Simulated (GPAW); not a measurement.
## NaF (Villiaumite): changed settings of a GW run in GPAW

Aim: change inputs of a GW run on NaF (Villiaumite) and see what moves.

Calculated with GPAW 26.7.0; PBE and many-body steps on it, plane waves.

The database entry behind the starting cell differs from later determinations by our own check (0.1 to 0.3 % short, probably kX units), so it need not match the best structure at ambient conditions.

### Step 1. The starting structure

Symmetry: Fm-3m, No. 225, cubic system. The conventional cell has a = 4.620 Å, b = 4.620 Å, c = 4.620 Å, α = 90.00°, β = 90.00°, γ = 90.00°. Nearest to Na lie 6 F at 2.31 Å. Nearest to F lie 6 Na at 2.31 Å. Farther neighbours and most contacts between anions are not listed.

Coordinates:

```cif
data_structure
_symmetry_space_group_name_H-M 'P 1'
_symmetry_Int_Tables_number 1
_cell_length_a 3.2668
_cell_length_b 3.2668
_cell_length_c 3.2668
_cell_angle_alpha 60.000
_cell_angle_beta 60.000
_cell_angle_gamma 60.000
_cell_volume 24.65
loop_
_atom_site_label
_atom_site_type_symbol
_atom_site_fract_x
_atom_site_fract_y
_atom_site_fract_z
_atom_site_occupancy
Na1 Na 0.00000 0.00000 0.00000 1
F2 F 0.50000 0.50000 0.50000 1
```

The cell and positions come from the Crystallography Open Database and are kept as given unless a step says otherwise.

### Step 2. Base

This step: GPAW 26.7.0; G0W0 on PBE, plane waves, PAW.

Now the one-shot GW correction: screening in the RPA, then the self-energy of the levels asked for.

run.py

```python
import json
import numpy as np
from gpaw.mpi import world
from gpaw.response.g0w0 import G0W0

gw = G0W0('full.gpw',
    filename='gw',
    kpts=[0],
    bands=(5, 9),
    ecut=175,
    nbands=129,
    integrate_gamma='WS',
    mpa={'npoles': 4, 'wrange': [0, 40], 'varpi': 20.0, 'eta0': 0.01, 'eta_rest': 1.0, 'alpha': 1})
gw.calculate()
res = {mode: {k: v for k, v in r.items() if k != 'sigma_eskwn'}
       for mode, r in gw.all_results.items()}

if world.rank == 0:
    with open('result.json', 'w') as f:
        json.dump(res, f, default=lambda x: x.tolist())
```

Launch:

```bash
$ mpirun -n 4 gpaw python run.py
```

Numbers of over 12 decimals in the logs are rounded to 6 here.

The log of the run:

```text
Using integrator: PointIntegrator
FrequencyGridDescriptor(from 0.000+0.010j to 40.000+20.000j eV, 8 points)
Nonperiodic BCs:  [False False False]
Using integrator: PointIntegrator
FrequencyGridDescriptor(from 0.000+0.010j to 40.000+20.000j eV, 8 points)
Nonperiodic BCs:  [False False False]
  ___  _ _ _
 |   || | | |
 | | || | | |
 |__ ||_____|
 |___|

BZ k-points: Symmetries present (total): 48

  [... matrices ...]
216 k-points: 6 x 6 x 6 Monkhorst-Pack grid + [1/12,1/12,1/12]
16 k-points in the irreducible part of the Brillouin zone
       k-points in crystal coordinates                weights
   0:     0.00000000    0.00000000    0.00000000          1/216
   1:     0.16666667    0.16666667    0.00000000          6/216
   2:     0.16666667    0.16666667    0.16666667          8/216
   3:     0.33333333    0.16666667    0.16666667         12/216
   4:     0.33333333    0.33333333   -0.33333333         12/216
   5:     0.33333333    0.33333333    0.00000000          6/216
   6:     0.33333333    0.33333333    0.16666667         24/216
   7:     0.33333333    0.33333333    0.33333333          8/216
   8:     0.50000000    0.33333333   -0.33333333         24/216
   9:     0.50000000    0.33333333   -0.16666667         12/216
          ...
  15:     0.50000000    0.50000000    0.50000000          4/216

Distributing spins, k-points and bands (1 x 1 x 4) over 4 processes
Number of blocks: 1

Quasi particle states:
k-points (IBZ indices): [0]
Band range: (5, 9)
  [... matrices ...]
Computational parameters:
Plane wave cut-off: 175 eV
Number of bands: 129
Coulomb cutoff: None
Broadening: 0.1 eV

fxc modes: GW
Kernel: RPA
Using multipole approximation:
  Number of poles: 4
  Energy range: Re(E[-1]) = 1.470 Hartree
  Imaginary range: Im(E[-1]) = 0.735 Hartree
  Imaginary shift: Im(E[1]) = 0.037 Hartree
  Imaginary Origin shift: Im(E[0])= 0.000 Hartree
Summing all q:

Calculating screened Coulomb potential
No Coulomb truncation
FrequencyGridDescriptor(from 0.000+0.010j to 40.000+20.000j eV, 8 points)
Removing empty qpoint cache files...

Calculating chi0 body with:
    Ground state adapter containing:
    Number of spins: 1
    Number of kpoints: 216
    Number of irreducible kpoints: 16
    Number of completely occupied states: 7
    Number of partially occupied states: 7
    Occupied states memory: 0.8544921875 M / cpu

    Linear response parametrization:
    q_c: [1.3877787807814457e-17, 1.3877787807814457e-17, 1.3877787807814457e-17]
    Number of frequency points: 8
    Planewave cutoff: 175.0
    Number of bands: 129
    Number of planewaves: 137
    Broadening (eta): 1e-06
    comm.size: 4
    kncomm.size: 4
    blockcomm.size: 1

    Memory estimate of potentially large arrays:
        chi0_wGG: 2.291138 M / cpu
Integrating chi0 body.

Symmetries of q_c:
    Direct symmetries (Uq -> q): 48
    Indirect symmetries (TUq -> q): 0
In total 48 allowed symmetries.

  [... matrices ...]
16 groups of equivalent kpoints. 92.592593% reduction.

Integral kind: response function
Integrating chi0 head and wings.

Symmetries of q_c:
    Direct symmetries (Uq -> q): 48
    Indirect symmetries (TUq -> q): 0
In total 48 allowed symmetries.

  [... matrices ...]
16 groups of equivalent kpoints. 92.592593% reduction.

Integral kind: response function wings

Calculating chi0 body with:
    Ground state adapter containing:
    Number of spins: 1
    Number of kpoints: 216
    Number of irreducible kpoints: 16
    Number of completely occupied states: 7
    Number of partially occupied states: 7
[... the further q-points ...]

Results:
f:      Occupation numbers
eps:     KS-eigenvalues [eV]
vxc:     KS vxc [eV]
exx:     Exact exchange [eV]
sigma:   Self-energies [eV]
dsigma:  Self-energy derivatives
Z:       Renormalization factors
qp:      QP-energies [eV]

k-point 0 (0): (0.000, 0.000, 0.000)                GW
band       f     eps     vxc     exx   sigma  dsigma       Z      qp
                                                                   GW
   5   1.000  -1.693 -23.643 -31.320   4.829  -0.268   0.789  -3.940
   6   1.000  -1.693 -23.643 -31.320   4.829  -0.268   0.789  -3.940
   7   0.000   4.685 -10.175  -5.932  -2.634  -0.122   0.891   6.119
   8   0.000  17.389  -7.141  -2.148  -3.185  -0.124   0.890  18.998
```

It took 89 s on 4 MPI ranks of Arm Neoverse V1, shared host; peak memory 1.1 GiB.

Numbers from this step:

* G0W0 gap on the points computed: 10.06 eV
* least direct G0W0 gap on the computed points: 10.06 eV
* Z at the valence top: 0.7887
* Z at the conduction bottom: 0.8910
* starting gap on the mesh: 6.378 eV
* k of the valence top: 0, 0, 0
* k of the conduction bottom: 0, 0, 0

The gap on the mesh goes from 6.38 eV to 10.06 eV, a correction of +3.68 eV.

### Step 3. Number of poles

run.py, as its differences from that of step 2:

```diff
@@ -12,3 +12,3 @@
     integrate_gamma='WS',
-    mpa={'npoles': 4, 'wrange': [0, 40], 'varpi': 20.0, 'eta0': 0.01, 'eta_rest': 1.0, 'alpha': 1})
+    mpa={'npoles': 3, 'wrange': [0, 30], 'varpi': 20.0, 'eta0': 0.01, 'eta_rest': 1.0, 'alpha': 1})
 gw.calculate()
```

Launch:

```bash
$ mpirun -n 4 gpaw python run.py
```

The log of the run:

```text
Using integrator: PointIntegrator
FrequencyGridDescriptor(from 0.000+0.010j to 30.000+20.000j eV, 6 points)
Nonperiodic BCs:  [False False False]
Using integrator: PointIntegrator
FrequencyGridDescriptor(from 0.000+0.010j to 30.000+20.000j eV, 6 points)
Nonperiodic BCs:  [False False False]
  ___  _ _ _
 |   || | | |
 | | || | | |
 |__ ||_____|
 |___|

BZ k-points: Symmetries present (total): 48

  [... matrices ...]
216 k-points: 6 x 6 x 6 Monkhorst-Pack grid + [1/12,1/12,1/12]
16 k-points in the irreducible part of the Brillouin zone
       k-points in crystal coordinates                weights
   0:     0.00000000    0.00000000    0.00000000          1/216
   1:     0.16666667    0.16666667    0.00000000          6/216
   2:     0.16666667    0.16666667    0.16666667          8/216
[...]
9:     0.50000000    0.33333333   -0.16666667         12/216
          ...
  15:     0.50000000    0.50000000    0.50000000          4/216

Distributing spins, k-points and bands (1 x 1 x 4) over 4 processes
Number of blocks: 1

Quasi particle states:
k-points (IBZ indices): [0]
Band range: (5, 9)
  [... matrices ...]
Computational parameters:
Plane wave cut-off: 175 eV
Number of bands: 129
Coulomb cutoff: None
Broadening: 0.1 eV

fxc modes: GW
Kernel: RPA
Using multipole approximation:
  Number of poles: 3
  Energy range: Re(E[-1]) = 1.102 Hartree
  Imaginary range: Im(E[-1]) = 0.735 Hartree
  Imaginary shift: Im(E[1]) = 0.037 Hartree
  Imaginary Origin shift: Im(E[0])= 0.000 Hartree
Summing all q:

Calculating screened Coulomb potential
No Coulomb truncation
FrequencyGridDescriptor(from 0.000+0.010j to 30.000+20.000j eV, 6 points)
Removing empty qpoint cache files...

Calculating chi0 body with:
    Ground state adapter containing:
    Number of spins: 1
    Number of kpoints: 216
    Number of irreducible kpoints: 16
    Number of completely occupied states: 7
    Number of partially occupied states: 7
    Occupied states memory: 0.8544921875 M / cpu

    Linear response parametrization:
    q_c: [1.3877787807814457e-17, 1.3877787807814457e-17, 1.3877787807814457e-17]
    Number of frequency points: 6
    Planewave cutoff: 175.0
    Number of bands: 129
    Number of planewaves: 137
    Broadening (eta): 1e-06
    comm.size: 4
    kncomm.size: 4
    blockcomm.size: 1

    Memory estimate of potentially large arrays:
        chi0_wGG: 1.718353 M / cpu
Integrating chi0 body.

Symmetries of q_c:
    Direct symmetries (Uq -> q): 48
    Indirect symmetries (TUq -> q): 0
In total 48 allowed symmetries.

  [... matrices ...]
16 groups of equivalent kpoints. 92.592593% reduction.

Integral kind: response function
Integrating chi0 head and wings.

Symmetries of q_c:
    Direct symmetries (Uq -> q): 48
    Indirect symmetries (TUq -> q): 0
In total 48 allowed symmetries.

  [... matrices ...]
16 groups of equivalent kpoints. 92.592593% reduction.

Integral kind: response function wings

Calculating chi0 body with:
    Ground state adapter containing:
    Number of spins: 1
    Number of kpoints: 216
    Number of irreducible kpoints: 16
    Number of completely occupied states: 7
    Number of partially occupied states: 7
[... the further q-points ...]

Results:
f:      Occupation numbers
eps:     KS-eigenvalues [eV]
vxc:     KS vxc [eV]
exx:     Exact exchange [eV]
sigma:   Self-energies [eV]
dsigma:  Self-energy derivatives
Z:       Renormalization factors
qp:      QP-energies [eV]

k-point 0 (0): (0.000, 0.000, 0.000)                GW
band       f     eps     vxc     exx   sigma  dsigma       Z      qp
                                                                   GW
   5   1.000  -1.693 -23.643 -31.320   4.674  -0.269   0.788  -4.060
   6   1.000  -1.693 -23.643 -31.320   4.674  -0.269   0.788  -4.060
   7   0.000   4.685 -10.175  -5.932  -2.578  -0.116   0.896   6.177
   8   0.000  17.389  -7.141  -2.148  -3.179  -0.132   0.884  18.992
```

Elapsed: 79 s, on 4 MPI ranks; peak memory 1.2 GiB; 5.2 min of CPU time.

Numbers from this step:

```
G0W0 gap on the points computed              : 10.24 eV
least direct G0W0 gap on the computed points : 10.24 eV
Z at the valence top                         : 0.7878
Z at the conduction bottom                   : 0.8961
starting gap on the mesh                     : 6.378 eV
k of the valence top                         : 0, 0, 0
k of the conduction bottom                   : 0, 0, 0
```

Against G0W0 in GPAW (6×6×6 mesh, 129 bands, screening to 175 eV, multipole), the gap moves by +0.178 eV.

### Step 4. The runs together

Times are wall times on 4 MPI ranks of Arm Neoverse V1, shared host, good to a factor of about two.

```csv
run,mesh,bands,screening cutoff (eV),DFT gap (eV),gap on the mesh (eV),direct (eV),time
base,6×6×6,129,175,6.378,10.059,10.059,89 s
number of poles,6×6×6,129,175,6.378,10.237,10.237,79 s
```

### Step 5. Outcome

```
base            : 10.059 eV
number of poles : 10.237 eV
known limits    : not at the basis limit
```

In words: Number of poles: +0.178 eV against base. Bands and cutoff are finite, so the gap is not at the basis limit. The miss can reach some tenths of an eV and take either sign; the mesh is an error of its own. These stock PAW sets were not made for GW. In the G0W0 runs levels were corrected at 1 k point alone, so a gap called «on the mesh» is the least over those, and an edge elsewhere would be missed.

[Paths, hosts, dates, memory and timing lines, banners, echoed tables and standing remarks are left out of the program output.]

[Logs are printed without paths, hosts, clocks, repeated set-up lines and the standing remarks that a program may print on its own settings, such as how far it seeks lower states.]

[Runs of the session that timed out or met a known fault of the program may be left out.]

[Hosts, paths, dates, database ids (printed as entryN), source tags and the programs' standing remarks are cut or masked in the printed files.]
